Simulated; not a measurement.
**YbAs: parallel and opposed starts**

Several magnetic starts are tried on YbAs.

Method: PBEsol with U = 4.8 eV on Yb f, ortho-atomic projectors; plane waves, U on orthogonalised atomic orbitals unless named otherwise, collinear spin, no spin–orbit coupling.

Most raw output is cut from this account.

## (1) Set-up

It takes space group Fm-3m (No. 225, cubic). Conventional cell: a = 5.698 Å, b = 5.698 Å, c = 5.698 Å, α = 90.00°, β = 90.00°, γ = 90.00°. Nearest to Yb lie 6 As at 2.85 Å. As has 6 Yb at 2.85 Å nearest. Farther neighbours are not listed.

Open 4f shells have many stationary orbital fillings and no spin–orbit coupling acts here, so energy differences of a few meV can stem from the filling and not from the order.

## (2) Probe run

One run in the crystal's own cell, under PBEsol with U = 4.8 eV on Yb f, ortho-atomic projectors, shows which elements keep a moment. Transition or f elements with 0.3 μB or more enter the spin model; moments induced on other atoms do not.

File input.yaml:

```yaml
crystal:
  lattice:
    - [0.0, 2.849, 2.849]
    - [2.849, 0.0, 2.849]
    - [2.849, 2.849, 0.0]
  atoms:
    - { symbol: Yb, position: [0.0, 0.0, 0.0], spin: 1.0 }
    - { symbol: As, position: [0.5, 0.5, 0.5] }
magnetization:
  spin_polarized: true
kpoints:
  mp_grid: { grid: [12, 12, 12] }
hamiltonian:
  xc: pbesol
  hubbard:
    sites: [{ species: Yb, l: f, u_eff: 4.8 }]
    projectors: ortho-atomic
scf:
  occupations: { method: fermi_dirac, width: 0.1 }
output:
  eigenvalues: true
```

Command:

```sh
$ dft run input.yaml --threads 4 --pin off --max-ram 8192MiB --backend cpu --events-out ev --progress --plain --runs-dir out
```

Wall time 84 s (4 threads of Arm Neoverse N1, shared host); peak memory 0.55 GiB.

No atom keeps a moment above 0.05 μB.

The run ends non-magnetic; no element reaches 0.3 μB.

## (3) Parallel start

The parallel start is run again with a narrower occupation width, which is kinder to small moments.

input.yaml, as its differences from that of step 2:

```diff
@@ -18,3 +18,3 @@
 scf:
-  occupations: { method: fermi_dirac, width: 0.1 }
+  occupations: { method: fermi_dirac, width: 0.08 }
 output:
```

Elapsed: 84 s, on 4 threads; peak memory 0.55 GiB; 5.1 min of CPU time.

No atom keeps a moment above 0.05 μB.

The run ends non-magnetic.

## (4) Compensated q=(0,0,1/2) +− start

Some crystals lose a parallel moment but keep an opposed one, so this pattern is tried.

input.yaml, the sections that differ from step 3:

```yaml
crystal:
  lattice:
    - [0.0, 2.849, 2.849]
    - [2.849, 0.0, 2.849]
    - [5.698, 5.698, 0.0]
  atoms:
    - { symbol: Yb, position: [0.0, 0.0, 0.0], spin: 1.0 }
    - { symbol: Yb, position: [0.0, 0.0, 0.5], spin: -1.0 }
    - { symbol: As, position: [0.5, 0.5, 0.25] }
    - { symbol: As, position: [0.5, 0.5, 0.75] }
kpoints:
  mp_grid: { grid: [12, 12, 6] }
output:
  eigenvalues: true
  write_density: true
  write_potential: true
  elf: true
  volumetric_format: npy
# magnetization, hamiltonian, scf: as in step 3
```

Wall time 8.2 min (4 threads); peak memory 1.2 GiB.

No atom keeps a moment above 0.05 μB.

The run ends non-magnetic.

## (5) Compensated q=(0,1/2,1/2) +− start

This run holds the same structure in another cell (b 4.029 → 8.058 Å, c 8.058 → 6.979 Å, α 60.0 → 30.0°, β 60.0 → 54.7°).

input.yaml, the sections that differ from step 4:

```yaml
crystal:
  lattice:
    - [0.0, 2.849, 2.849]
    - [5.698, 0.0, 5.698]
    - [5.698, 2.849, 2.849]
  atoms:
    - { symbol: Yb, position: [0.0, 0.0, 0.0], spin: 1.0 }
    - { symbol: Yb, position: [0.0, 0.5, 0.0], spin: -1.0 }
    - { symbol: As, position: [0.5, 0.0, 0.5] }
    - { symbol: As, position: [0.5, 0.5, 0.5] }
kpoints:
  mp_grid: { grid: [12, 12, 12] }
output:
  eigenvalues: true
# magnetization, hamiltonian, scf: as in step 4
```

Elapsed: 11 min, on 4 threads; peak memory 1.6 GiB.

The run was stopped unfinished when the time set aside for it ran out, so what it printed is not taken as a result.

## (6) Outcome

| Property | Result |
| --- | --- |
| start “parallel +” | non-magnetic |
| start “compensated q=(0,0,1/2) +−” | non-magnetic |

YbAs keeps no moment at this level from any start that finished. Open 4f shells have many stationary orbital fillings and no spin–orbit coupling acts here, so energy differences of a few meV can stem from the filling and not from the order.

[Logs and program files are shortened in this print: banners, set-up blocks, solver, clock and traceback lines can be left out without a mark of their own.]

[Logs are printed without paths, hosts, clocks, repeated set-up lines and the standing remarks that a program may print on its own settings, such as how far it seeks lower states.]

[Hosts, paths, dates, database ids (printed as entryN), source tags and the programs' standing remarks are cut or masked in the printed files.]

[Where a cell is said to come from a database of computed structures, the database is the Materials Project.]
